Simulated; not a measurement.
# Sc_Hf in HfO2 (P2_1/c), charge 0

Wanted: the geometry of Sc_Hf at charge 0 in HfO2 (P2_1/c), and the states that it brings. We take a cell of 96 host atoms with 1 Hf taken out and 1 Sc put in.

Calculated with an electronic-structure code; plane-wave PAW DFT, r2SCAN; relaxation and single points of a defect supercell.

### 1. The starting structure

The cell holds 96 atoms: 31 Hf, 64 O and 1 Sc. Its edges and angles: a = 10.229 Å, b = 10.363 Å, c = 10.593 Å, α = 90.0°, β = 99.5°, γ = 90.0°. It derives from HfO2 (space group P2_1/c). Nearest the centre at fractional (0.638, 0.521, 0.604): Sc88 at 0.00 Å, O93 at 2.04 Å, O22 at 2.05 Å, O68 at 2.14 Å, O84 at 2.14 Å, O91 at 2.16 Å, O53 at 2.24 Å, O90 at 2.25 Å.

The host's dielectric constants go in as inputs: principal values (4.68, 5.06, 5.10) for the electrons alone, principal values (15.30, 19.46, 21.76) with the ions, computed on the host (DFPT, PBEsol, on the r2SCAN cell), and a cell off the functional's own equilibrium shifts the ionic part.

The cell's shortest repeat is 10.2 Å.

The run is spin-polarised, with the moment locked to 1 μB.

### 2. Relaxation, r2SCAN

Each atom starts 0.05 Å or so off its site in a random direction. Forces are taken at one point at (¼, ¼, ¼). The electron count is odd, so at least one spin is unpaired; this run locks the moment at 1 μB.

q0_M1.relax/input.yaml reads:

```yaml
crystal:
  lattice:
    - [5.11472524, 0.0, 0.00439096]
    - [0.0, 5.18131434, 0.0]
    - [-0.8752188, 0.0, 5.22383757]
  atoms:
    - { symbol: Hf, position: [0.27617734, 0.45817284, 0.70826142] }
    - { symbol: Hf, position: [0.72382266, 0.95817284, 0.79173858] }
    - { symbol: Hf, position: [0.72382266, 0.54182716, 0.29173858] }
    - { symbol: Hf, position: [0.27617734, 0.04182716, 0.20826142] }
    - { symbol: O, position: [0.44799697, 0.74237157, 0.97842192] }
    - { symbol: O, position: [0.55200303, 0.24237157, 0.52157808] }
    - { symbol: O, position: [0.55200303, 0.25762843, 0.02157808] }
    - { symbol: O, position: [0.44799697, 0.75762843, 0.47842192] }
    - { symbol: O, position: [0.06994267, 0.33347536, 0.34426322] }
    - { symbol: O, position: [0.93005733, 0.83347536, 0.15573678] }
    - { symbol: O, position: [0.93005733, 0.66652464, 0.65573678] }
    - { symbol: O, position: [0.06994267, 0.16652464, 0.84426322] }
  supercell: [2, 2, 2]
  defects: [{ substitution: { at: 87, symbol: Sc } }]
basis:
  ecutwfc: 500
  xc_grid: 2
hamiltonian:
  xc: r2scan
  pseudopotentials: { kind: paw, paw: { folder: soft_1 } }
kpoints:
  mp_grid: { grid: [1, 1, 1], shift: [0.25, 0.25, 0.25] }
magnetization:
  spin_polarized: true
  initial_magnetization: 1
  spin_locking: { lock_magnetization: hard }
scf:
  occupations: { method: fixed }
  max_iter: 80
output:
  forces: true
  charged_corrections:
    epsilon: [[5.04, 0.0, 0.14], [0.0, 5.06, 0.0], [0.14, 0.0, 4.74]]
    static_epsilon: [[21.35, 0.0, 1.58], [0.0, 19.46, 0.0], [1.58, 0.0, 15.71]]
relax:
  f_tol: 0.02
  max_steps: 80
  random_displacement: { amplitude: 0.05, seed: 2804 }
checkpoint:
  write: "../q0_M1.relax.run"
  compress: false
  write_wavefunctions: true
  write_every: 100000
```

Started as:

```console
> dft run input.yaml --threads 32 --pin off --max-ram 56524MiB --backend cuda --events-out ev --progress --plain --runs-dir out --max-vram 78GiB
```

What it wrote:

```text
Warning: This run holds its total moment fixed (magnetization.spin_locking.lock_magnetization: hard) and mixes its density by anderson or broyden (scf.mixing.algorithm, typed or taken by auto). Slabs  [...]
Engine: dft, aarch64-unknown-linux-gnu
[...]
Pseudopotential: Hf, paw, valence charge 26, recommended cutoff 500 eV (meta_gga), soft_1/Hf.paw
Pseudopotential: O, paw, valence charge 6, recommended cutoff 500 eV (meta_gga), soft_1/O.paw
Pseudopotential: Sc, paw, valence charge 11, recommended cutoff 500 eV (meta_gga), soft_1/Sc.paw
Functional definition: r2SCAN
[...]
Crystal: 96 atoms, lattice volume = 1107.655 Å³
Basis set: ecut = 500 eV, 28081 PW (Γ), exchange–correlation on 150×160×160 points (8 copies of the dense FFT grid, shifted against one another)
[...]
Functional: x = r2scan, c = r2scan; τ floored in thin density (d = 2e-4 eV/Å³)
SCF iter   1: F=—  HF=-526481.502414 eV  |F-HF|=—  |Δ(HF+E_count)|=         —  Δρ=4.65e-2 (↑4.42e-2 ↓4.65e-2)  dr2=7.38e1  dr2_τ=1.30e0  dr2_m=2.57e-1  M=1.000 μB ∫|m|=1.107 μB  β_m=1.20  ethr=3.10e-3 [...]
[...]
spin=Collinear: Resta preconditioning applied to the charge; magnetization (m = ρ↑ − ρ↓) channel mixes plain (no charge-response kernel on spin).
SCF iter   2: F=—  HF=-526473.722436 eV  |F-HF|=—  |Δ(HF+E_count)|=    7.78e0  Δρ=3.11e-2 (↑3.11e-2 ↓3.10e-2)  dr2=3.55e1  dr2_τ=4.47e-1  dr2_m=3.59e-3  M=1.000 μB ∫|m|=1.206 μB  β_m=1.20  ethr=3.10e- [...]
[...]
SCF 1 converged in 18 iterations: F = -526470.546372 eV  dr2 = 3.13e-6
[...]
SCF 3 converged in 9 iterations: F = -526472.946793 eV  dr2 = 5.38e-5
[...]
SCF 9 converged in 2 iterations: F = -526472.974363 eV  dr2 = 5.85e-8
[...]
SCF 10 converged in 2 iterations: F = -526472.974363 eV  dr2 = 3.51e-8
[...]
```

The job ended after 23 s (1 × NVIDIA GB200 with 32 threads of Arm Neoverse V2, shared host; peak memory 4.1 GiB; 71 s of CPU time).

Step by step:

```
step  energy less that of the first step (eV)  largest force component (eV/Å)
   1                                   0.0000                          2.4430
   2                                  -1.6319                          1.0805
   3                                  -2.4004                          0.2437
   4                                  -2.4064                          0.2030
   5                                  -2.4257                          0.0569
   6                                  -2.4272                          0.0291
   7                                  -2.4272                          0.0444
   8                                  -2.4280                          0.0087
   9                                  -2.4280                          0.0087
```

The atoms that moved most (Å, from the sites as typed, ahead of the random displacement, the mean shift of all atoms taken out):

```csv
atom,dx,dy,dz,length
O91,0.027,0.014,-0.033,0.045
O84,-0.025,0.029,-0.015,0.041
O90,0.025,0.023,0.016,0.038
O53,0.027,-0.024,-0.010,0.037
O68,0.019,-0.021,0.022,0.036
Hf87,-0.015,-0.031,-0.009,0.036
Hf61,0.021,0.019,-0.007,0.029
O22,-0.005,-0.026,-0.013,0.029
```

The largest force component ends at 0.0087 eV/Å, within the tolerance of 0.02 eV/Å. The energy fell by 2.43 eV, counted from the randomly displaced start.

Neighbours of Sc88 at the end:

```
atom  distance (Å)
 O22         2.067
 O93         2.077
 O68         2.165
 O84         2.168
 O91         2.202
 O53         2.246
 O90         2.300
 Hf2         3.295
```

### 3. Single point on the relaxed structure

The relaxed structure is kept and the sampling changed to a 2×2×2 shifted mesh. This run also reports how far each state near the gap is spread, and the spin density at the nuclei.

The sampling is now a 2×2×2 shifted mesh.

q0_M1.point/input.yaml reads:

```yaml
crystal:
  checkpoint: "../q0_M1.relax.run"
  host: checkpoint
basis:
  ecutwfc: 500
  xc_grid: 2
hamiltonian:
  xc: r2scan
  pseudopotentials: { kind: paw, paw: { folder: soft_1 } }
kpoints:
  mp_grid: { grid: [2, 2, 2], shift: [0.5, 0.5, 0.5] }
magnetization:
  spin_polarized: true
  initial_magnetization: 1
  spin_locking: { lock_magnetization: hard }
scf:
  occupations: { method: fermi_dirac, width: 0.01 }
  max_iter: 80
output:
  forces: true
  eigenvalues: true
  charged_corrections:
    epsilon: [[5.04, 0.0, 0.14], [0.0, 5.06, 0.0], [0.14, 0.0, 4.74]]
    static_epsilon: [[21.35, 0.0, 1.58], [0.0, 19.46, 0.0], [1.58, 0.0, 15.71]]
    defect_position: [0.638089, 0.520914, 0.604131]
  eigenstates: { localisation: true }
  populations: true
  efg: {}
checkpoint:
  read: "../q0_M1.relax.run"
  write: "../q0_M1.point.run"
  compress: false
  write_wavefunctions: false
  write_every: 100000
```

What it wrote:

```text
[...]
crystal.checkpoint: the structure is that of <dir>, a `relax` run, at its step 9: its result, under r2scan at a charge of 0 e; 96 atoms read, 0 with a starting moment; crystal.structure_sha256 for thi [...]
Hf: output.efg is read without spin–orbit coupling, which moves field gradients at and beside such atoms by some per cent and up to a factor of two; PAW files take it under magnetization.noncollinear  [...]
[...]
Crystal: 96 atoms, lattice volume = 1107.655 Å³
Basis set: ecut = 500 eV, 28081 PW (Γ), exchange–correlation on 150×160×160 points (8 copies of the dense FFT grid, shifted against one another)
Bands: 722, of which v1, the nominal top of the filled ones, is band 601 counted from 1 (600 counted from 0)
[...]
k-points: 4 of 8 (time reversal used)
[...]
SCF 1 converged in 10 iterations: F = -526472.967521 eV  dr2 = 4.70e-9
[...]
SCF converged after 10 iterations
[...]
--- Löwdin populations: 96 sites ---
[...]
spilling = 0.002701 (of n_electrons = 1201.000000)
[...]
```

Run time: 20 s. Hardware: 1 × NVIDIA GB200 with 32 threads; peak memory 5.1 GiB; 4.6 min of CPU time.

Under r2SCAN at a 2×2×2 shifted mesh the largest force component on this structure is 0.02 eV/Å.

States next to the filling edge at the first k-point, on the run's own zero (eigenstates.tsv). The participation number counts the atoms that a state is spread over, of 96; bands count from 0.

```
spin  band  energy (eV)  occupation  participation  largest share on  share
down   594       11.970        1.00           25.7               O84   0.12
down   595       12.015        1.00           44.6               O95   0.04
down   596       12.050        1.00           27.5               O93   0.10
down   597       12.087        1.00           55.3               O36   0.04
down   598       12.169        1.00           30.8               O93   0.07
down   599       12.321        1.00           20.3               O94   0.06
down   600       12.440        0.00           17.1               O93   0.12
down   601       17.221        0.00           65.5               Hf4   0.03
down   602       17.271        0.00           67.7              Sc88   0.03
down   603       17.394        0.00           68.6              Sc88   0.03
down   604       17.548        0.00           63.7              Sc88   0.03
  up   595       11.925        1.00           58.4               O94   0.04
  up   596       11.949        1.00           40.3               O21   0.05
  up   597       12.044        1.00           59.4               O22   0.03
  up   598       12.076        1.00           32.2               O71   0.05
  up   599       12.169        1.00           21.2               O84   0.06
  up   600       12.320        1.00           20.4               O94   0.06
  up   601       17.223        0.00           65.3               Hf4   0.03
  up   602       17.272        0.00           67.5              Sc88   0.03
  up   603       17.393        0.00           68.7              Sc88   0.03
  up   604       17.546        0.00           63.9              Sc88   0.03
  up   605       17.571        0.00           65.0              Sc88   0.04
```

Under r2SCAN at the first k-point of a 2×2×2 shifted mesh, the highest filled state is spin down, spread over 20 of 96 atoms, and the lowest empty one, 0.12 eV above it, is spin down, spread over 17 of 96 atoms.

The largest moments in the atoms' spheres: O93 0.14, O22 0.10, O84 0.08, O46 0.07, O11 0.06, O96 0.06 μB.

Contact couplings A = (2/3) μ0 ge μB gN μN ρs / (2S h), for each element's most abundant magnetic isotope:

| atom | isotope | distance from the centre (Å) | contact spin density (e/Å³) | A (MHz) |
| --- | --- | --- | --- | --- |
| O93 | 17O | 2.05 | 0.152 | -13.7 |
| O22 | 17O | 2.07 | 0.116 | -10.4 |
| O84 | 17O | 2.17 | 0.0933 | -8.4 |
| Hf39 | 177Hf | 3.91 | -0.253 | -6.8 |
| O46 | 17O | 4.44 | 0.0755 | -6.8 |
| Hf2 | 177Hf | 3.30 | -0.251 | -6.7 |
| O11 | 17O | 3.70 | 0.0740 | -6.6 |
| O96 | 17O | 3.76 | 0.0737 | -6.6 |
| O69 | 17O | 3.93 | 0.0721 | -6.5 |
| Hf85 | 177Hf | 3.40 | -0.225 | -6.0 |

From the caveats of place-levels on the r2SCAN run of this state at a 2×2×2 shifted mesh, each cut to its opening words:

- charge 0 (1 μB): flagged: stability check not made

### 4. What came out

```
charge                                                                 : 0
total moment                                                           : 1.00 μB, locked in the input
energy gained in the first finished relaxation of this state as set up : 2.43 eV, from the randomly displaced start
largest displacement from the ideal sites                              : 0.04 Å
neighbours of Sc88                                                     : O 2.07, O 2.08, O 2.16, O 2.17, O 2.20, O 2.25, O 2.30 Å
move of Sc88 off its site                                              : 0.03 Å
highest filled state at the first k-point                              : spin down, spread over 20 of 96 atoms
lowest empty state at the first k-point                                : 0.12 eV above it, spin down, spread over 17 of 96 atoms
largest moment in an atom's sphere                                     : 0.14 μB on O93
largest contact hyperfine coupling                                     : -13.7 MHz (17O, O93)
```

What this shows: At charge 0 the cell relaxes by 2.43 eV from its start (a figure that depends in part on that start) in its first finished relaxation; after the last one (r2SCAN) atoms stand up to 0.04 Å from the ideal sites; at the first k-point the highest filled state is spread over 20 of 96 atoms and the lowest empty one lies 0.12 eV above it. place-levels (r2SCAN) holds charge 0 at 1 μB, and puts (+1/0) at -0.03 eV (with band filling) and (0/−1) at 0.05 eV above the valence top, with a gap of 4.60 eV. The energy fell by 2.428 eV from the randomly displaced start; against the sites as typed, O91 ends farthest off, by 0.04 Å, once the mean shift is taken out. What this leaves open: r2SCAN makes the gap too small and tends to spread out bound carriers; spin–orbit coupling, which can matter with heavy atoms, is left out.

[Logs are printed without paths, hosts, clocks, repeated set-up lines and the standing remarks that a program may print on its own settings, such as how far it seeks lower states.]

[Hosts, paths, dates, database ids (printed as entryN), source tags and the programs' standing remarks are cut or masked in the printed files.]

[A defect's name tells the site on which it was built; relaxed atoms can leave that site.]

[For some hosts the program warned that the k-mesh of the response run may be too coarse for force constants and the static dielectric constant; such warnings are not shown here.]
